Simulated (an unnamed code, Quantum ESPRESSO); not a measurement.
# Angle-resolved view of bilayer T-MoS2, part 3 of 6

Aim: the bands that angle-resolved photoemission would see on bilayer T-MoS2, and the vacuum level.

The unnamed code and Quantum ESPRESSO 7.5; DFT, PBEsol, plane-wave PAW, default files, scalar-relativistic (the session's first sound run).

So far: The starting structure; Relaxation; Bands by layer.

**3. Bands by layer (continued)**

The intensity has structure finer than the step of the table below, so its rows give means over 0.5 eV, whole bins alone (the curve runs from -17.2 to 1.38 eV). Peaks (eV: height): S K-beta -2.92: 99.9; S K-beta, E along x -5.72: 96.2, -3.73: 97.8; S K-beta, E along y -5.72: 96.2, -3.73: 97.8; S K-beta, E along z -2.83: 138; S L2,3 -13.32: 99.8.

Shapes are the site's partial DOS without matrix elements, which overweights lines from ligand s bands. The intensity by emission energy less the core level's binding energy, zero at the Fermi level; means over each step; values in % of the unpolarised maximum:

```
emission energy less the core level's binding energy (eV)  S K-beta  S K-beta, E along x  S K-beta, E along y  S K-beta, E along z  S L2,3  Mo L-beta2
                                                    -16.5     0.655                0.658                0.658                0.649    1.85        3.31
                                                    -16.0     0.812                0.821                0.821                0.792    3.12        4.15
                                                    -15.5      1.11                 1.13                 1.13                 1.05    7.15        5.42
                                                    -15.0      1.66                 1.73                 1.73                 1.51    15.5        7.41
                                                    -14.5      2.51                 2.69                 2.69                 2.15    28.4        10.5
                                                    -14.0      3.62                 3.91                 3.91                 3.05    54.8        14.6
                                                    -13.5      4.42                 4.55                 4.55                 4.14    91.1        18.0
                                                    -13.0      4.07                 3.89                 3.89                 4.42    91.3        18.1
                                                    -12.5      3.00                 2.74                 2.74                 3.51    57.1        15.0
                                                    -12.0      2.13                 2.01                 2.01                 2.37    15.3        11.5
                                                    -11.5      1.88                 1.83                 1.83                 1.97    5.58        9.23
                                                    -11.0      1.95                 1.94                 1.94                 1.98    3.05        8.20
                                                    -10.5      2.21                 2.21                 2.21                 2.20    1.97        8.03
                                                    -10.0      2.63                 2.66                 2.66                 2.58    1.39        8.53
                                                     -9.5      3.29                 3.35                 3.35                 3.17    1.05        9.70
                                                     -9.0      4.35                 4.48                 4.48                 4.09   0.832        11.7
                                                     -8.5      6.22                 6.51                 6.51                 5.65   0.695        15.0
                                                     -8.0      10.3                 11.1                 11.1                 8.75   0.630        20.4
                                                     -7.5      20.8                 22.9                 22.9                 16.5   0.801        29.0
                                                     -7.0      39.6                 42.7                 42.7                 33.4    1.60        40.7
                                                     -6.5      63.3                 65.9                 65.9                 58.2    2.59        53.9
                                                     -6.0      82.8                 88.2                 88.2                 72.1    3.46        66.3
                                                     -5.5      87.3                 89.5                 89.5                 83.1    3.78        76.4
                                                     -5.0      84.9                 78.2                 78.2                 98.3    5.60        85.1
                                                     -4.5      91.4                 82.8                 82.8                  109    7.73        93.5
                                                     -4.0      97.0                 93.7                 93.7                  104    7.83        99.1
                                                     -3.5      98.6                 94.2                 94.2                  107    7.26        97.7
                                                     -3.0      99.0                 82.9                 82.9                  131    6.53        89.9
                                                     -2.5      88.6                 73.1                 73.1                  119    5.36        82.0
                                                     -2.0      67.7                 60.8                 60.8                 81.4    2.34        77.5
                                                     -1.5      59.8                 61.2                 61.2                 57.0    1.07        76.0
                                                     -1.0      51.2                 52.2                 52.2                 49.0    1.08        71.7
                                                     -0.5      34.4                 33.3                 33.3                 36.0   0.919        59.5
                                                      0.0      17.9                 17.4                 17.4                 17.9   0.317        42.7
                                                      0.5      8.05                 7.75                 7.75                 8.29   0.126        28.2
                                                      1.0      4.78                 4.58                 4.58                 5.06   0.105        18.9
```

Window up to 2.9 eV. Shell moments, by row:

```
element  shell  occupied states an atom  centre of occupied part (eV)  rms width of occupied part (eV)  centre up to the window's top (eV)  rms width up to the window's top (eV)
      S     3s                    1.764                        -12.21                            3.186                               -11.9                                  3.792
      S     3p                    4.207                        -4.068                            2.143                              -3.094                                  2.885
     Mo     5s                   0.5092                        -10.74                            4.498                              -9.404                                   5.73
     Mo    5p*                   0.3181                        -4.723                            3.559                              -2.202                                  4.342
     Mo     4d                    5.226                        -4.296                            3.212                              -2.058                                  3.827
```

Shapes are the site's partial DOS without matrix elements, which overweights lines from ligand s bands. Emission peaks, by row:

| line | energy (eV) | height (%) |
| --- | --- | --- |
| S K-beta | -5.7 | 89.77 |
| S K-beta | -3.65 | 99.22 |
| S K-beta | -2.9 | 100 |
| S K-beta, E along x | -5.75 | 96.24 |
| S K-beta, E along x | -3.7 | 97.87 |
| S K-beta, E along x | -1.5 | 61.71 |
| S K-beta, E along y | -5.75 | 96.24 |
| S K-beta, E along y | -3.7 | 97.87 |
| S K-beta, E along y | -1.5 | 61.71 |
| S K-beta, E along z | -4.4 | 110.5 |
| S K-beta, E along z | -2.85 | 137.7 |
| S L2,3 | -13.3 | 100 |
| S L2,3 | -4.35 | 8.491 |
| S L2,3 | -3.7 | 8.395 |
| S L2,3 | -2.85 | 6.855 |
| Mo L-beta2 | -13.25 | 18.73 |
| Mo L-beta2 | -3.8 | 100 |

The spectra weight each projected shell by its atomic cross section (Dirac–Hartree–Slater) and angular factor, for unpolarised light with the analyser at 90° from the beam. Broadening, on top of any smearing of the DOS itself: a Gaussian of 0.1 eV and a Lorentzian of 0.05 eV plus 0.03 times the binding energy (full widths), Fermi edge at 20 K. Each atom is damped by exp[−depth/(λ cos θ)], θ = 0° from the normal, λ from the universal curve. Curves are cut 10 eV under the photon energy, above any shell that the free atom's threshold puts out of reach, or at the lower edge of the window: 11.2 eV at 21.2 eV, 17.2 eV at 60 eV, 17.2 eV at 1486.7 eV, 17.2 eV at 5414.7 eV and 17.2 eV at 5950 eV. A star in tables and legends marks shells that hold the states left over by the projection (1.1 % of the filled ones), a stand-in for orbitals that the files don't project on. Dipole terms alone, which is rough above 3 keV; no background, satellites or final-state effects.

How the area divides among the shells (%):

| shell | 21.2 eV | 60 eV | 1486.7 eV | 5414.7 eV | 5950 eV |
| --- | --- | --- | --- | --- | --- |
| S 3s | 0.0 | 22.2 | 37.5 | 65.7 | 67.6 |
| S 3p | 33.6 | 41.8 | 19.8 | 9.7 | 9.0 |
| Mo 5s | 0.0 | 0.4 | 1.2 | 3.9 | 4.2 |
| Mo 4d | 66.3 | 35.6 | 41.3 | 20.3 | 18.7 |

Cross sections used, in Mb an electron:

| shell | 21.2 eV | 60 eV | 1486.7 eV | 5414.7 eV | 5950 eV |
| --- | --- | --- | --- | --- | --- |
| S 3s | - | 0.19 | 9.8e-4 | 4.3e-5 | 3.4e-5 |
| S 3p | 1.1 | 0.18 | 2.5e-4 | 3.5e-6 | 2.5e-6 |
| Mo 5s | 0.022 | 0.023 | 2.2e-4 | 1.8e-5 | 1.5e-5 |
| Mo 4d | 5.0 | 0.24 | 8.4e-4 | 1.1e-5 | 8.0e-6 |

Regions along c: top from 14.2 to 20.6 Å, middle from 10.0 to 14.2 Å.

States with weight above 0.08 nearest the zero at K of the zone, within the window kept, -7.5 to 3.2 eV (levels that the program groups as degenerate share a row):

| E (eV) | weight, total | weight, top | weight, middle |
| --- | --- | --- | --- |
| -5.67 | 1.00 | 0.16 | 0.68 |
| -4.53 | 2.00 | 0.64 | 0.72 |
| -3.92 | 1.00 | 0.49 | 0.01 |
| -3.92 | 1.00 | 0.49 | 0.01 |
| -3.40 | 2.00 | 0.43 | 1.13 |
| 0.01 | 1.00 | 0.34 | 0.31 |
| 0.44 | 2.00 | 0.86 | 0.27 |
| 0.75 | 1.00 | 0.38 | 0.24 |
| 1.28 | 2.00 | 0.88 | 0.24 |
| 3.08 | 1.00 | 0.39 | 0.22 |

States with weight above 0.08 nearest the zero at Γ of the zone, within the window kept, -7.5 to 3.2 eV (levels that the program groups as degenerate share a row):

```csv
E (eV),"weight, total","weight, top","weight, middle"
-3.96,1.00,0.31,0.39
-3.64,2.00,0.80,0.40
-3.62,2.00,0.82,0.37
-2.44,1.00,0.39,0.21
-1.49,1.00,0.41,0.18
-0.77,2.00,0.87,0.26
-0.75,2.00,0.89,0.22
-0.29,1.00,0.24,0.53
0.08,2.00,0.52,0.96
0.24,2.00,0.53,0.94
```

States with weight above 0.08 nearest the zero at M of the zone, within the window kept, -7.5 to 3.2 eV (levels that the program groups as degenerate share a row):

```
E (eV)  weight, total  weight, top  weight, middle
 -2.86           1.00         0.35            0.30
 -2.82           1.00         0.23            0.55
 -2.48           1.00         0.46            0.09
 -2.21           1.00         0.35            0.30
 -1.54           1.00         0.27            0.45
 -1.21           1.00         0.27            0.46
  1.60           1.00         0.49            0.02
  1.60           1.00         0.49            0.02
  1.95           1.00         0.40            0.20
  2.21           1.00         0.42            0.16
```

The largest force component on a free atom is 0.112 eV/Å. The relaxation held a dispersion term that this run leaves out, so the two needn't agree; the term doesn't enter the levels. At the Fermi level the DOS is 2.05 states/eV a cell, and on the broadened curves Mo 4d holds 57 % of the total there.

**4. With spin–orbit coupling**

This step: DFT, PBEsol, plane-wave PAW, default files, with spin-orbit coupling (unnamed code).

Spin–orbit coupling splits and shifts levels of heavy atoms, so the bands are solved again with spinors.

input.yaml reads:

```yaml
crystal:
  lattice:
    - [3.0804060963, 0.0, 0.0]
    - [-1.5402030481, 2.6677099333, 0.0]
    - [0.0, 0.0, 24.172495]
  atoms:
    - { symbol: S, position: [0.0, 0.0, 0.6861833346] }
    - { symbol: Mo, position: [0.3333333333, 0.6666666667, 0.6195766277] }
    - { symbol: S, position: [0.6666666667, 0.3333333333, 0.552658134] }
    - { symbol: S, position: [0.3333333333, 0.6666666667, 0.447341866] }
    - { symbol: Mo, position: [0.6666666667, 0.3333333333, 0.3804233723] }
    - { symbol: S, position: [0.0, 0.0, 0.3138166654] }
kpoints:
  mp_grid: { grid: [12, 12, 1] }
  band_path:
    path:
      - [0.3333333333333, 0.3333333333333, 0.0]
      - [0.0, 0.0, 0.0]
      - [0.5, 0.0, 0.0]
      - [0.3333333333333, 0.3333333333333, 0.0]
    npoints: 20
scf:
  occupations: { method: fermi_dirac, width: 0.02 }
  n_extra_bands: 16
hamiltonian:
  xc: pbesol
  pseudopotentials: { kind: paw_fr }
output:
  forces: true
  write_potential: true
  volumetric_format: []
  fatbands: true
magnetization:
  noncollinear: true
  spin_orbit: true
```

The run is started by

```sh
$ dft run input.yaml --threads 8 --pin off --max-ram 14336MiB --backend cpu --events-out ev --progress --plain --runs-dir out
```

Numbers of over 12 decimals in the logs are rounded to 6 here.

The program printed:

```text
[...]
non-collinear run that drives no moment, with spin-orbit: no starting moment large enough to seed its density (crystal.atoms[].spin), no starting occupations that ask for one, no magnetisation constraint and no magnetic field, so the semilocal B_xc is pinned to zero
Crystal: 6 atoms, lattice volume = 198.641 Å³
Basis set: ecut = 420 eV, 3861 PW (Γ), exchange–correlation on 48×48×324 points (8 copies of the dense FFT grid, shifted against one another)
Bands: 68, of which v1, the nominal top of the filled ones, is band 52 counted from 1 (51 counted from 0)
Symmetry: 12 space group operations + 12 with time reversal
[...]
k-points: 19 of 144
Projection manifold: j_resolved (fully-relativistic pseudo-atomic orbitals)
[...]
SCF iter   1: F=—  HF=-13343.673100 eV  |F-HF|=—  |Δ(HF+E_count)|=         —  Δρ=6.29e-2  dr2=1.22e1  dr2_m=0.00e0 (ungated)  ethr=3.10e-3  |M|=0.00e0 ∫|m|=0.00e0 μB  |m|>n=0.0e0 m-floor=0.0e0 τ_xc=0.0e0  β_m=1.00  ⟨swp⟩=9.6  Hψ=4055  notcnv=0  defer=4
[...]
spin=Noncollinear: LDOS preconditioning applied to the charge; magnetization (m_x, m_y, m_z) channels mix plain (no charge-response kernel on spin).
SCF iter   2: F=—  HF=-13341.781221 eV  |F-HF|=—  |Δ(HF+E_count)|=    1.89e0  Δρ=3.78e-2  dr2=3.04e0  dr2_m=0.00e0 (ungated)  ethr=3.10e-3  |M|=0.00e0 ∫|m|=0.00e0 μB  |m|>n=0.0e0 m-floor=0.0e0 τ_xc=0.0e0  β_m=0.82  ⟨swp⟩=3.0  Hψ=1652  notcnv=0  defer=124
[...]
SCF iter   8: F=-13340.922873 eV  HF=-13340.922873 eV  |F-HF|=8.46e-8  |Δ(HF+E_count)|=   3.84e-8  Δρ=5.76e-6  dr2=7.84e-8  dr2_m=0.00e0 (ungated)  ethr=1.92e-10  |M|=0.00e0 ∫|m|=0.00e0 μB  |m|>n=0.0e0 m-floor=0.0e0 τ_xc=0.0e0  ⟨swp⟩=18.4  Hψ=6570  notcnv=0
SCF 1 converged in 8 iterations: F = -13340.922873 eV  dr2 = 7.84e-8
[...]
SCF converged after 8 iterations
Magnetization: |M| = 0.0000 μB,  M = (+0.0000, +0.0000, +0.0000) μB
Absolute magnetization: 0.0000 μB (∫|m|)
  site 0: m = (+0.0000, +0.0000, +0.0000) μB, |m| = 0.0000 μB  (R = 0.99 Å)
  site 1: m = (+0.0000, +0.0000, +0.0000) μB, |m| = 0.0000 μB  (R = 0.99 Å)
  site 2: m = (+0.0000, +0.0000, +0.0000) μB, |m| = 0.0000 μB  (R = 0.99 Å)
  site 3: m = (+0.0000, +0.0000, +0.0000) μB, |m| = 0.0000 μB  (R = 0.99 Å)
  site 4: m = (+0.0000, +0.0000, +0.0000) μB, |m| = 0.0000 μB  (R = 0.99 Å)
  site 5: m = (+0.0000, +0.0000, +0.0000) μB, |m| = 0.0000 μB  (R = 0.99 Å)
Free energy (F): -13340.922873 eV
[...]
Internal energy: -13340.917955 eV  (E = F + TS)
E sigma→0 (E₀):  -13340.920414 eV
Entropy (-TS):   -0.004918 eV (-0.820 meV/atom)
Fermi energy:    3.556197 eV
[...]
--- Forces (eV/Å), atoms counted from 1 ---
  atom   1  S      0.00000000     0.00000000     0.08336136
  atom   2  Mo     0.00000000     0.00000000     0.11277202
  atom   3  S     -0.00000000    -0.00000000     0.01934357
  atom   4  S      0.00000000     0.00000000    -0.01934357
  atom   5  Mo    -0.00000000    -0.00000000    -0.11277202
  atom   6  S     -0.00000000    -0.00000000    -0.08336136
  max |Σ_I F_I| component: 1.39e-17 eV/Å
--- Band table (eV; the first three rows and the last of 19) ---
  k-point 0: bands = [... 48 lower, 2.8159, 2.8159, 3.2758, 3.2758, 3.5939, 3.5939, 3.6846, 3.6846, ... 12 higher]
  k-point 1: bands = [... 48 lower, 2.4638, 2.4638, 3.0156, 3.0156, 3.8370, 3.8370, 3.9635, 3.9635, ... 12 higher]
  k-point 2: bands = [... 48 lower, 2.1753, 2.1753, 2.6487, 2.6487, 3.8744, 3.8744, 4.2799, 4.2799, ... 12 higher]
  k-point 18: bands = [... 48 lower, 3.5620, 3.5620, 3.9585, 3.9585, 4.0373, 4.0373, 4.3082, 4.3082, ... 12 higher]
```

It took 26 s on 8 threads of Intel Xeon at 2.60GHz (Ice Lake), shared host; peak memory 2 GiB.

Numbers from this step:

| Quantity | Value |
| --- | --- |
| free energy | -13340.9229 eV |
| energy at zero smearing | -13340.9204 eV |
| smearing term TS | 0.004918 eV |
| Fermi energy | 3.556 eV |
| work function, upper face | 5.138 eV |
| work function, lower face | 5.138 eV |

The electronic bands at the labelled points (eV, zero at the Fermi level; # counts the bands kept):

```
  point    #21    #22    #23    #24    #25    #26   #27   #28
      K   0.01   0.01   0.40   0.40   0.48   0.48  0.75  0.75
halfway  -0.95  -0.95  -0.60  -0.60  -0.16  -0.16  0.38  0.38
      Γ  -0.74  -0.74  -0.28  -0.28   0.04   0.04  0.13  0.13
halfway  -1.66  -1.66  -1.43  -1.43   0.44   0.44  0.91  0.91
      M  -1.53  -1.53  -1.21  -1.21   1.59   1.59  1.60  1.60
halfway  -0.93  -0.93  -0.59  -0.59   1.26   1.26  1.30  1.30
      K   0.01   0.01   0.40   0.40   0.48   0.48  0.75  0.75
```

Side by side:

```csv
quantity,this run,base run,difference
"work function, upper face (eV)",5.1378,5.1372,6.0e-4
"work function, lower face (eV)",5.1378,5.1372,6.0e-4
```

Of the bands kept, 6 cross the Fermi level on this path (spinor bands, one electron each).

(Continued in part 4 of 6.)

[Logs are printed without paths, hosts, clocks, repeated set-up lines and the standing remarks that a program may print on its own settings, such as how far it seeks lower states.]

[Hosts, paths, dates, database ids (printed as entryN), source tags and the programs' standing remarks are cut or masked in the printed files.]

[Maps of the electrostatic potential energy from the unnamed code leave out the sawtooth potential of an applied field or a dipole correction, so their vacuum need not be flat; work functions include it.]
